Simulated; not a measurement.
# O_i (4-fold void) (−1) in a 48-atom cell of ThSiO4 (I4_1/amd)

One charge state (−1) of a self-interstitial in ThSiO4 (I4_1/amd), run in a cell of 48 host atoms with 1 O put in.

Program: an electronic-structure code. Level of theory: plane-wave PAW DFT, PBEsol; relaxation and single points of a defect supercell at fixed charge in a uniform background. Results are calculated unless marked as measured.

### Step 1. Starting point

The cell holds 49 atoms: 8 Th, 8 Si and 33 O. Its edges and angles: a = 9.515 Å, b = 9.515 Å, c = 10.083 Å, α = 58.0°, β = 58.0°, γ = 64.0°. It derives from ThSiO4 (space group I4_1/amd). Nearest the centre at fractional (0.750, 0.750, 0.516): O49 at 0.00 Å, O24 at 2.01 Å, O43 at 2.01 Å, O32 at 2.01 Å, O35 at 2.01 Å, Si12 at 2.36 Å, Th4 at 2.68 Å, O18 at 2.90 Å. The cell carries charge −1.

The host's dielectric constants go in as inputs: (3.70, 3.70, 3.93) for the electrons alone, (13.47, 13.47, 11.97) with the ions, computed on the host (DFPT, PBEsol).

The cell's shortest repeat is 9.5 Å.

The run is spin-polarised, with the moment locked to 1 μB.

### Step 2. Geometry, PBEsol

Random displacements of about 0.05 Å break the site symmetry at the start, so that the relaxation can reach a distorted minimum if there is one. Forces are taken at one point at (¼, ¼, ¼). The cell holds 1 electron more than the neutral one, with a uniform background that keeps it neutral on the whole. The electron count is odd, so at least one spin is unpaired; this run locks the moment at 1 μB.

Input file qm1_M1.relax/input.yaml:

```yaml
crystal:
  lattice:
    - [0.0, 7.12975487, 6.30160584]
    - [7.12975487, 0.0, 6.30160584]
    - [7.12975487, 7.12975487, 0.0]
  atoms:
    - { symbol: Th, position: [0.0, 0.0, 0.5] }
    - { symbol: Th, position: [0.25, 0.25, 0.75] }
    - { symbol: Th, position: [0.5, 0.5, 0.0] }
    - { symbol: Th, position: [0.75, 0.75, 0.25] }
    - { symbol: Th, position: [0.125, 0.625, 0.375] }
    - { symbol: Th, position: [0.375, 0.875, 0.625] }
    - { symbol: Th, position: [0.625, 0.125, 0.875] }
    - { symbol: Th, position: [0.875, 0.375, 0.125] }
    - { symbol: Si, position: [0.0, 0.0, 0.0] }
    - { symbol: Si, position: [0.25, 0.25, 0.25] }
    - { symbol: Si, position: [0.5, 0.5, 0.5] }
    - { symbol: Si, position: [0.75, 0.75, 0.75] }
    - { symbol: Si, position: [0.125, 0.625, 0.875] }
    - { symbol: Si, position: [0.375, 0.875, 0.125] }
    - { symbol: Si, position: [0.625, 0.125, 0.375] }
    - { symbol: Si, position: [0.875, 0.375, 0.625] }
    - { symbol: O, position: [0.24484005, 0.42207044, 0.25515995] }
    - { symbol: O, position: [0.49484005, 0.67207044, 0.50515995] }
    - { symbol: O, position: [0.74484005, 0.92207044, 0.75515995] }
    - { symbol: O, position: [0.99484005, 0.17207044, 0.00515995] }
    - { symbol: O, position: [0.11984005, 0.79707044, 0.70292956] }
    - { symbol: O, position: [0.36984005, 0.04707044, 0.95292956] }
    - { symbol: O, position: [0.61984005, 0.29707044, 0.20292956] }
    - { symbol: O, position: [0.86984005, 0.54707044, 0.45292956] }
    - { symbol: O, position: [0.04707044, 0.36984005, 0.63015995] }
    - { symbol: O, position: [0.29707044, 0.61984005, 0.88015995] }
    - { symbol: O, position: [0.54707044, 0.86984005, 0.13015995] }
    - { symbol: O, position: [0.79707044, 0.11984005, 0.38015995] }
    - { symbol: O, position: [0.17207044, 0.99484005, 0.82792956] }
    - { symbol: O, position: [0.42207044, 0.24484005, 0.07792956] }
    - { symbol: O, position: [0.67207044, 0.49484005, 0.32792956] }
    - { symbol: O, position: [0.92207044, 0.74484005, 0.57792956] }
    - { symbol: O, position: [0.07792956, 0.25515995, 0.24484005] }
    - { symbol: O, position: [0.32792956, 0.50515995, 0.49484005] }
    - { symbol: O, position: [0.57792956, 0.75515995, 0.74484005] }
    - { symbol: O, position: [0.82792956, 0.00515995, 0.99484005] }
    - { symbol: O, position: [0.20292956, 0.88015995, 0.29707044] }
    - { symbol: O, position: [0.45292956, 0.13015995, 0.54707044] }
    - { symbol: O, position: [0.70292956, 0.38015995, 0.79707044] }
    - { symbol: O, position: [0.95292956, 0.63015995, 0.04707044] }
    - { symbol: O, position: [0.13015995, 0.45292956, 0.86984005] }
    - { symbol: O, position: [0.38015995, 0.70292956, 0.11984005] }
    - { symbol: O, position: [0.63015995, 0.95292956, 0.36984005] }
    - { symbol: O, position: [0.88015995, 0.20292956, 0.61984005] }
    - { symbol: O, position: [0.00515995, 0.82792956, 0.17207044] }
    - { symbol: O, position: [0.25515995, 0.07792956, 0.42207044] }
    - { symbol: O, position: [0.50515995, 0.32792956, 0.67207044] }
    - { symbol: O, position: [0.75515995, 0.57792956, 0.92207044] }
  supercell: [1, 1, 1]
  defects: [{ interstitial: { symbol: O, position: [0.75, 0.75, 0.515796] } }]
total_charge: -1
basis:
  ecutwfc: 420
  xc_grid: 2
hamiltonian:
  xc: pbesol
kpoints:
  mp_grid: { grid: [1, 1, 1], shift: [0.25, 0.25, 0.25] }
magnetization:
  spin_polarized: true
  initial_magnetization: 1
  spin_locking: { lock_magnetization: hard }
scf:
  occupations: { method: fixed }
  max_iter: 100
output:
  forces: true
  charged_corrections: { epsilon: [3.7, 3.7, 3.93], static_epsilon: [13.47, 13.47, 11.97] }
relax:
  f_tol: 0.02
  max_steps: 80
  random_displacement: { amplitude: 0.05, seed: 1695 }
checkpoint:
  write: "../qm1_M1.relax.run"
  compress: false
  write_wavefunctions: true
  write_every: 100000
```

Command:

```console
dft run input.yaml --threads 4 --pin off --max-ram 7536MiB --backend cpu --events-out ev --progress --plain --runs-dir out
```

Numbers of over 12 decimals in the logs are rounded to 6 here.

What it wrote:

```text
[... repeated set-up lines and file paths are left out, and long positions are rounded to six places ...]
Engine: dft, aarch64-unknown-linux-gnu
Pseudopotentials: kind: paw
Pseudopotential: Th, paw, valence charge 12, recommended cutoff 420 eV (normal), Th.paw
Pseudopotential: Si, paw, valence charge 4, recommended cutoff 420 eV (normal), Si.paw
Pseudopotential: O, paw, valence charge 6, recommended cutoff 420 eV (normal), O.paw
Functional definition: PBEsol
  exchange = pbesol_x
  correlation = pbesol_c
Crystal: 49 atoms, lattice volume = 640.664 Å³
Basis set: ecut = 420 eV, 12505 PW (Γ), exchange–correlation on 128×128×144 points (8 copies of the dense FFT grid, shifted against one another)
Bands: 213, of which v1, the nominal top of the filled ones, is band 164 counted from 1 (163 counted from 0)
Symmetry: 1 space group operations
k-points: 1
Non-local potential: Th, projectors of the file, l = 0: 3, l = 1: 2, l = 2: 2, l = 3: 3
Non-local potential: Si, projectors of the file, l = 0: 2, l = 1: 2, l = 2: 2
Non-local potential: O, projectors of the file, l = 0: 2, l = 1: 2, l = 2: 1
PAW form: soft (Blöchl's): semilocal exchange-correlation on the pseudo side does not see the compensation charge
PAW frozen core: Th, regenerated for the run's functional, and the local potential with it (the file was generated under x = pbe(κ = 0.804, μ = 0.219515), c = pbe(β = 0.066725))
PAW frozen core: Si, regenerated for the run's functional, and the local potential with it (the file was generated under x = pbe(κ = 0.804, μ = 0.219515), c = pbe(β = 0.066725))
PAW frozen core: O, regenerated for the run's functional, and the local potential with it (the file was generated under x = pbe(κ = 0.804, μ = 0.219515), c = pbe(β = 0.066725))
PAW one-centre angular grid: Th, 590 points (default); XC on 64 Gauss nodes
PAW one-centre angular grid: Si, 110 points (default); XC on 64 Gauss nodes
PAW one-centre angular grid: O, 110 points (default); XC on 64 Gauss nodes
Initial density: superposition of atomic densities (chi_scale 0.1, normalization cell, long waves kept (reshape's long-wave potential 0.10 eV rms))
Starting moments: Σ|m| = 1 μB on 49 of 49 sites
Initial wavefunctions: pseudopotential atomic-orbital guess
Functional: x = pbesol(κ = 0.804, μ = 0.123457), c = pbesol(β = 0.046)
SCF iter   1: F=—  HF=-128006.539078 eV  |F-HF|=—  |Δ(HF+E_count)|=         —  Δρ=4.36e-2 (↑4.36e-2 ↓4.16e-2)  dr2=8.59e1  dr2_m=2.04e-1  M=1.000 μB ∫|m|=1.047 μB  β_m=0.30  ethr=3.10e-3  ⟨swp⟩=3.0  Hψ=1380  notcnv=0  defer=76
preconditioner: auto → Resta (q_TF=auto, 2.439 Å⁻¹)  ε∞=5.8  [insulator: Δε(μ)=0.061 eV  Ē_g=11.848 eV  n_scr=160 (ndim 8)  ℏωp=25.9 eV  f_vac=0.000  ε∞_Penn≈5.8]
spin=Collinear: Resta preconditioning applied to the charge; magnetization (m = ρ↑ − ρ↓) channel mixes plain (no charge-response kernel on spin).
SCF iter   2: F=—  HF=-127998.253160 eV  |F-HF|=—  |Δ(HF+E_count)|=    8.29e0  Δρ=3.27e-2 (↑3.27e-2 ↓2.62e-2)  dr2=2.60e1  dr2_m=6.82e-1  M=1.000 μB ∫|m|=1.053 μB  β_m=0.34  ethr=3.10e-3  ⟨swp⟩=3.5  Hψ=723  notcnv=0  defer=85
SCF iter   3: F=—  HF=-127994.390349 eV  |F-HF|=—  |Δ(HF+E_count)|=    3.86e0  Δρ=1.89e-2 (↑1.89e-2 ↓1.85e-2)  dr2=1.00e1  dr2_m=4.45e-1  M=1.000 μB ∫|m|=1.061 μB  β_m=0.56  ethr=3.10e-3  ⟨swp⟩=3.5  Hψ=679  notcnv=0  defer=83
SCF iter   4: F=—  HF=-127993.056189 eV  |F-HF|=—  |Δ(HF+E_count)|=    1.33e0  Δρ=9.57e-3 (↑9.42e-3 ↓9.57e-3)  dr2=3.11e0  dr2_m=3.50e-2  M=1.000 μB ∫|m|=1.114 μB  β_m=0.56  ethr=3.06e-3  ⟨swp⟩=5.5  Hψ=727  notcnv=0  defer=86
SCF iter   5: F=—  HF=-127992.463081 eV  |F-HF|=—  |Δ(HF+E_count)|=   5.93e-1  Δρ=3.88e-3 (↑3.88e-3 ↓3.19e-3)  dr2=5.82e-1  dr2_m=7.70e-3  M=1.000 μB ∫|m|=1.186 μB  β_m=0.58  ethr=9.52e-4  ⟨swp⟩=4.5  Hψ=615  notcnv=0  defer=95
SCF iter   6: F=—  HF=-127992.402119 eV  |F-HF|=—  |Δ(HF+E_count)|=   6.10e-2  Δρ=2.99e-3 (↑2.99e-3 ↓1.41e-3)  dr2=1.97e-1  dr2_m=1.11e-2  M=1.000 μB ∫|m|=1.192 μB  β_m=0.79  ethr=1.78e-4  ⟨swp⟩=6.5  Hψ=661  notcnv=0  defer=95
SCF iter   7: F=—  HF=-127992.389869 eV  |F-HF|=—  |Δ(HF+E_count)|=   1.23e-2  Δρ=7.39e-4 (↑7.26e-4 ↓7.39e-4)  dr2=1.11e-2  dr2_m=3.57e-4  M=1.000 μB ∫|m|=1.171 μB  β_m=0.74  ethr=6.04e-5  ⟨swp⟩=7.0  Hψ=556  notcnv=0  defer=95
SCF iter   8: F=—  HF=-127992.389128 eV  |F-HF|=—  |Δ(HF+E_count)|=   7.41e-4  Δρ=3.55e-4 (↑2.53e-4 ↓3.55e-4)  dr2=1.43e-3  dr2_m=1.31e-4  M=1.000 μB ∫|m|=1.163 μB  β_m=0.77  ethr=3.40e-6  ⟨swp⟩=3.5  Hψ=921  notcnv=0  defer=95
SCF iter   9: F=—  HF=-127992.390068 eV  |F-HF|=—  |Δ(HF+E_count)|=   9.40e-4  Δρ=1.06e-4 (↑8.42e-5 ↓1.06e-4)  dr2=1.90e-4  dr2_m=1.34e-5  M=1.000 μB ∫|m|=1.160 μB  β_m=0.80  ethr=4.36e-7  ⟨swp⟩=2.0  Hψ=677  notcnv=0  defer=95
SCF iter  10: F=—  HF=-127992.390105 eV  |F-HF|=—  |Δ(HF+E_count)|=   3.69e-5  Δρ=4.81e-5 (↑4.44e-5 ↓4.81e-5)  dr2=4.40e-5  dr2_m=6.81e-7  M=1.000 μB ∫|m|=1.159 μB  β_m=0.74  ethr=5.80e-8  ⟨swp⟩=3.0  Hψ=600  notcnv=0  defer=95
SCF iter  11: F=-127992.390107 eV  HF=-127992.390106 eV  |F-HF|=2.64e-7  |Δ(HF+E_count)|=   1.34e-6  Δρ=1.54e-5 (↑1.49e-5 ↓1.54e-5)  dr2=5.00e-6  dr2_m=6.93e-8  M=1.000 μB ∫|m|=1.159 μB  ethr=3.06e-9  ⟨swp⟩=3.0  Hψ=1414  notcnv=0
SCF 1 converged in 11 iterations: F = -127992.390107 eV  dr2 = 5.00e-6
  greatest PAW one-centre occupation: 0.980 electrons in one spin orbital (limit 2), on the Th atom at site 7 (counted from 0), in its partial waves of l = 0
relax step   1: F+E_penalty+E_count = -127992.39010669 eV  Δ(F+E_penalty+E_count) = +0.000e0 eV  max|allowed force component| = 3.742e0 eV/Å  Δτ_max = 0.0000 Å  (11 SCF iters, dr2 threshold 1.00e-5 eV, accepted)
[... the SCF cycles and remarks between the steps are left out from here to the last step ...]
relax step   2: F+E_penalty+E_count = -127995.43316407 eV  Δ(F+E_penalty+E_count) = -3.043e0 eV  max|allowed force component| = 2.304e0 eV/Å  Δτ_max = 0.1948 Å  (6 SCF iters, dr2 threshold 1.00e-4 eV, accepted)
relax step   3: F+E_penalty+E_count = -127996.53013744 eV  Δ(F+E_penalty+E_count) = -1.097e0 eV  max|allowed force component| = 5.962e-1 eV/Å  Δτ_max = 0.2000 Å  (6 SCF iters, dr2 threshold 1.00e-4 eV, accepted)
relax step   4: F+E_penalty+E_count = -127996.64878425 eV  Δ(F+E_penalty+E_count) = -1.186e-1 eV  max|allowed force component| = 5.087e-1 eV/Å  Δτ_max = 0.2000 Å  (7 SCF iters, dr2 threshold 2.38e-5 eV, accepted)
relax step   5: F+E_penalty+E_count = -127996.76213181 eV  Δ(F+E_penalty+E_count) = -1.133e-1 eV  max|allowed force component| = 4.087e-1 eV/Å  Δτ_max = 0.2000 Å  (7 SCF iters, dr2 threshold 1.73e-5 eV, accepted)
relax step   6: F+E_penalty+E_count = -127996.82972370 eV  Δ(F+E_penalty+E_count) = -6.759e-2 eV  max|allowed force component| = 3.361e-1 eV/Å  Δτ_max = 0.1937 Å  (7 SCF iters, dr2 threshold 1.00e-4 eV, accepted)
relax step   7: F+E_penalty+E_count = -127996.86699912 eV  Δ(F+E_penalty+E_count) = -3.728e-2 eV  max|allowed force component| = 2.941e-1 eV/Å  Δτ_max = 0.2000 Å  (7 SCF iters, dr2 threshold 7.29e-5 eV, accepted)
relax step   8: F+E_penalty+E_count = -127996.91436292 eV  Δ(F+E_penalty+E_count) = -4.736e-2 eV  max|allowed force component| = 5.052e-1 eV/Å  Δτ_max = 0.1588 Å  (6 SCF iters, dr2 threshold 5.85e-5 eV, accepted)
relax step   9: F+E_penalty+E_count = -127996.97847273 eV  Δ(F+E_penalty+E_count) = -6.411e-2 eV  max|allowed force component| = 4.616e-1 eV/Å  Δτ_max = 0.1952 Å  (6 SCF iters, dr2 threshold 1.00e-4 eV, accepted)
relax step  10: F+E_penalty+E_count = -127997.01592198 eV  Δ(F+E_penalty+E_count) = -3.745e-2 eV  max|allowed force component| = 3.391e-1 eV/Å  Δτ_max = 0.0881 Å  (6 SCF iters, dr2 threshold 1.00e-4 eV, accepted)
relax step  11: F+E_penalty+E_count = -127997.08232953 eV  Δ(F+E_penalty+E_count) = -6.641e-2 eV  max|allowed force component| = 1.219e-1 eV/Å  Δτ_max = 0.2000 Å  (6 SCF iters, dr2 threshold 6.20e-5 eV, accepted)
relax step  12: F+E_penalty+E_count = -127997.08464886 eV  Δ(F+E_penalty+E_count) = -2.319e-3 eV  max|allowed force component| = 3.406e-2 eV/Å  Δτ_max = 0.0242 Å  (6 SCF iters, dr2 threshold 1.92e-6 eV, accepted)
SCF iter   1: F=—  HF=-127997.084002 eV  |F-HF|=—  |Δ(HF+E_count)|=         —  Δρ=2.70e-4 (↑1.41e-4 ↓2.70e-4)  dr2=2.20e-4  dr2_m=1.67e-4  M=1.000 μB ∫|m|=1.128 μB  β_m=0.30  ethr=6.29e-7  ⟨swp⟩=5.0  Hψ=860  notcnv=0  defer=95
SCF iter   2: F=—  HF=-127997.084039 eV  |F-HF|=—  |Δ(HF+E_count)|=   3.71e-5  Δρ=1.92e-4 (↑1.05e-4 ↓1.92e-4)  dr2=1.11e-4  dr2_m=8.90e-5  M=1.000 μB ∫|m|=1.128 μB  β_m=0.65  ethr=6.74e-8  ⟨swp⟩=1.5  Hψ=566  notcnv=0  defer=94
SCF iter   3: F=—  HF=-127997.084092 eV  |F-HF|=—  |Δ(HF+E_count)|=   5.25e-5  Δρ=4.55e-5 (↑2.59e-5 ↓4.55e-5)  dr2=2.61e-5  dr2_m=1.53e-6  M=1.000 μB ∫|m|=1.128 μB  β_m=0.55  ethr=3.40e-8  ⟨swp⟩=2.0  Hψ=651  notcnv=0  defer=92
SCF iter   4: F=—  HF=-127997.084828 eV  |F-HF|=—  |Δ(HF+E_count)|=   7.36e-4  Δρ=7.91e-6 (↑7.91e-6 ↓7.73e-6)  dr2=1.14e-6  dr2_m=4.22e-8  M=1.000 μB ∫|m|=1.128 μB  β_m=0.63  ethr=7.97e-9  ⟨swp⟩=2.5  Hψ=652  notcnv=0  defer=92
SCF iter   5: F=—  HF=-127997.084828 eV  |F-HF|=—  |Δ(HF+E_count)|=   1.24e-7  Δρ=4.54e-6 (↑3.21e-6 ↓4.54e-6)  dr2=3.23e-7  dr2_m=1.51e-8  M=1.000 μB ∫|m|=1.128 μB  β_m=0.67  ethr=3.49e-10  ⟨swp⟩=2.0  Hψ=651  notcnv=0  defer=92
SCF iter   6: F=-127997.084828 eV  HF=-127997.084828 eV  |F-HF|=3.06e-10  |Δ(HF+E_count)|=   4.44e-8  Δρ=1.18e-6 (↑1.15e-6 ↓1.18e-6)  dr2=3.79e-8  dr2_m=8.64e-10  M=1.000 μB ∫|m|=1.128 μB  ethr=3.06e-11  ⟨swp⟩=4.0  Hψ=1108  notcnv=0
SCF 13 converged in 6 iterations: F = -127997.084828 eV  dr2 = 3.79e-8
relax step  13: F+E_penalty+E_count = -127997.08482827 eV  Δ(F+E_penalty+E_count) = -1.794e-4 eV  max|allowed force component| = 5.288e-3 eV/Å  Δτ_max = 0.0054 Å  (6 SCF iters, accepted)
NSCF: frozen V_eff on 1 k-points
the band table was solved once a step of the walk had ended and its energy, with any forces and stress, was formed, with the checks that follow a solve (2150 applications of the Hamiltonian). They found nothing against the state; [...]
SCF converged after 6 iterations
Stability checked in part: among states of this total moment the steps that led to this state did not find it unstable. No probe was made; neither looks for a lower state of another moment (fixed_total_moment; see scf.lower_state_search)
Magnetization: 1.0000 μB (164.0000 up, 163.0000 down)
Absolute magnetization: 1.1300 μB (∫|ρ↑−ρ↓|, with the PAW one-centre terms)
Spin contamination: 0.0042 ħ² per cell (⟨S²⟩ above its minimum at these occupations)
Per-site moments (μB) at R_I (Å): [(0.000337688, 0.969496), (-0.000234977, 0.975901), (0.00015435, 0.970242), [... 46 left out ...]
Free energy (F): -127997.084828 eV
Harris-Foulkes:  -127997.084828 eV  (|F-HF|=3.06e-10)
Internal energy: -127997.084828 eV  (E = F + TS)
E sigma→0 (E₀):  -127997.084828 eV
Fermi energy:    8.832398 (↑ 8.832398, ↓ 8.050048) eV
--- Per-component energies (eV) ---
  E_band       = -327.090409
  E_kinetic    = 8029.248579
  E_local      = -15637.244101  (includes V_loc(G=0)·N_el)
  E_nonlocal   = 3058.013429
  E_hartree    = 5375.351625
  E_xc         = -5975.973847
  E_vxc        = -4940.729069  (∫ρ·V_xc dr)
  E_paw        = -104015.906015  (= ΣΔE_a)
  E_vpaw       = -1587.162418  (= ΣTr[D̂ρ^β])
  E_aug_tail   = 0.081533  (compensation charges beyond the density's cutoff)
  E_ewald      = -18833.171647
  E_core_change = 2.515615  (= ΣΔE_core)
  E_smearing   = -0.000000  (= −TS)
  E_closure    = -0.000000  (closes the sum)
  E_deformation_potential = -17.713226  (in the stress; not in F)
  Σ components = -127997.084828   (vs F -127997.084828, Δ=0.00e0)
--- Forces (eV/Å), atoms counted from 1 ---
  atom   1  Th    -0.00007319    -0.00050719    -0.00155366
  atom   2  Th     0.00073509    -0.00346247    -0.00142076
  [... 1 atom left out ...]
  atom   4  Th    -0.00151143     0.00510050     0.00276810
  [... 7 atoms left out ...]
  atom  12  Si    -0.00172903     0.00093323     0.00147996
  [... 3 atoms left out ...]
  atom  16  Si    -0.00345303    -0.00460019     0.00328168
  [... 1 atom left out ...]
  atom  18  O     -0.00048181    -0.00032376    -0.00029627
  [... 5 atoms left out ...]
  atom  24  O      0.00103605    -0.00067593     0.00528754
  [... 7 atoms left out ...]
  atom  32  O     -0.00115070    -0.00137711     0.00055564
  [... 2 atoms left out ...]
  atom  35  O      0.00138412    -0.00058576     0.00035677
  [... 7 atoms left out ...]
  atom  43  O      0.00006162    -0.00047187     0.00086269
  [... 1 atom left out ...]
  atom  45  O     -0.00052639     0.00079740    -0.00179360
  [... 3 atoms left out ...]
  atom  49  O      0.00360777    -0.00056930     0.00260033
  max |Σ_I F_I| component: 2.26e-5 eV/Å
--- Charged-cell corrections in eV (Makov–Payne, q = -1.000 e, ε = [13.470, 13.470, 11.970]) ---
  F (periodic)     = -127997.084828  (uncorrected; the corrections below are reported, never added to it)
  E_corr1          = +0.186262  (monopole, q²α_M/2ε̄L, of the cell on which ε is isotropic)
  F Makov-Payne    = -127996.898567  (F + E_corr1; no measured alignment; for a localised charge, not one spread in a band: unchecked)
  no potential alignment in this run, which stands beside a crystal: run the host's input off dft write-host-input, and read the two finished runs by dft place-levels (neither reads a slab, a wire or a sheet, whose cell leaves a vacuum)
--- Band table (eV) ---
  k-point 0 ↑: bands = ["-28.8129", "-28.8074", "-28.7393", "-28.6917", [... 205 left out ...] "13.9273", "13.9367", "13.9561", "13.9748"]
  k-point 0 ↓: bands = ["-28.8130", "-28.8075", "-28.7396", "-28.6935", [... 205 left out ...] "13.9279", "13.9384", "13.9570", "13.9750"]
--- Relaxed structure (13 steps of the walk, 13 accepted, 0 SCFs on fresh bases) ---
  F+E_penalty+E_count = -127997.08482827 eV   max|allowed force component| = 5.288e-3 eV/Å
  atoms:
    - { symbol: Th, position: [0.000437, 0.005099, 0.504370] }
    - { symbol: Th, position: [0.240868, 0.258536, 0.747238] }
    [... 1 atom left out ...]
    - { symbol: Th, position: [0.748500, 0.748677, 0.257017] }
    [... 7 atoms left out ...]
    - { symbol: Si, position: [0.753414, 0.753139, 0.753533] }
    [... 3 atoms left out ...]
    - { symbol: Si, position: [0.862846, 0.399805, 0.605726] }
    [... 1 atom left out ...]
    - { symbol: O, position: [0.483579, 0.679300, 0.504040] }
    [... 5 atoms left out ...]
    - { symbol: O, position: [0.938175, 0.487099, 0.379853] }
    [... 7 atoms left out ...]
    - { symbol: O, position: [0.931710, 0.750710, 0.586766] }
    [... 2 atoms left out ...]
    - { symbol: O, position: [0.577933, 0.763560, 0.749900] }
    [... 7 atoms left out ...]
    - { symbol: O, position: [0.625751, 0.960913, 0.369529] }
    [... 1 atom left out ...]
    - { symbol: O, position: [0.001396, 0.836508, 0.169648] }
    [... 3 atoms left out ...]
    - { symbol: O, position: [0.799248, 0.625313, 0.518960] }
```

It took 2 min on 4 threads of Arm Neoverse V2, shared host; peak memory 1.9 GiB.

The steps of the relaxation:

| step | energy less that of the first step (eV) | largest force component (eV/Å) |
| --- | --- | --- |
| 1 | 0.0000 | 3.7422 |
| 2 | -3.0431 | 2.3039 |
| 3 | -4.1400 | 0.5962 |
| 4 | -4.2587 | 0.5087 |
| 5 | -4.3720 | 0.4087 |
| 6 | -4.4396 | 0.3361 |
| 7 | -4.4769 | 0.2941 |
| 8 | -4.5243 | 0.5052 |
| 9 | -4.5884 | 0.4616 |
| 10 | -4.6258 | 0.3391 |
| 11 | -4.6922 | 0.1219 |
| 12 | -4.6945 | 0.0341 |
| 13 | -4.6947 | 0.0053 |

The atoms that moved most (Å, from the sites as typed, ahead of the random displacement, the mean shift of all atoms taken out):

| atom | dx | dy | dz | length |
| --- | --- | --- | --- | --- |
| O49 | -0.869 | 0.380 | -0.482 | 1.063 |
| O24 | -0.951 | -0.027 | 0.046 | 0.952 |
| Si16 | 0.037 | -0.218 | 0.073 | 0.233 |
| O32 | 0.103 | 0.138 | 0.091 | 0.195 |
| O17 | -0.026 | 0.145 | 0.092 | 0.174 |
| O35 | 0.094 | 0.042 | 0.047 | 0.113 |
| Th5 | 0.039 | -0.085 | -0.054 | 0.108 |
| O25 | 0.034 | -0.098 | -0.015 | 0.105 |

The largest force component ends at 0.0053 eV/Å, within the tolerance of 0.02 eV/Å. The energy fell by 4.69 eV, counted from the randomly displaced start.

Neighbours of O49 at the end:

| atom | distance (Å) |
| --- | --- |
| Si16 | 1.780 |
| O24 | 1.977 |
| Th4 | 2.481 |
| O39 | 2.527 |
| Th5 | 2.538 |
| O32 | 2.565 |
| O25 | 2.649 |
| O35 | 2.685 |

Among the atoms that came to bonding distance: Si16–O49 1.78 Å (from 2.98).

[end of part 1 of 2]

[Logs are printed without paths, hosts, clocks, repeated set-up lines and the standing remarks that a program may print on its own settings, such as how far it seeks lower states.]

[Hosts, paths, dates, database ids (printed as entryN), source tags and the programs' standing remarks are cut or masked in the printed files.]

[A defect's name tells the site on which it was built; relaxed atoms can leave that site.]

[For some hosts the program warned that the k-mesh of the response run may be too coarse for force constants and the static dielectric constant; such warnings are not shown here.]
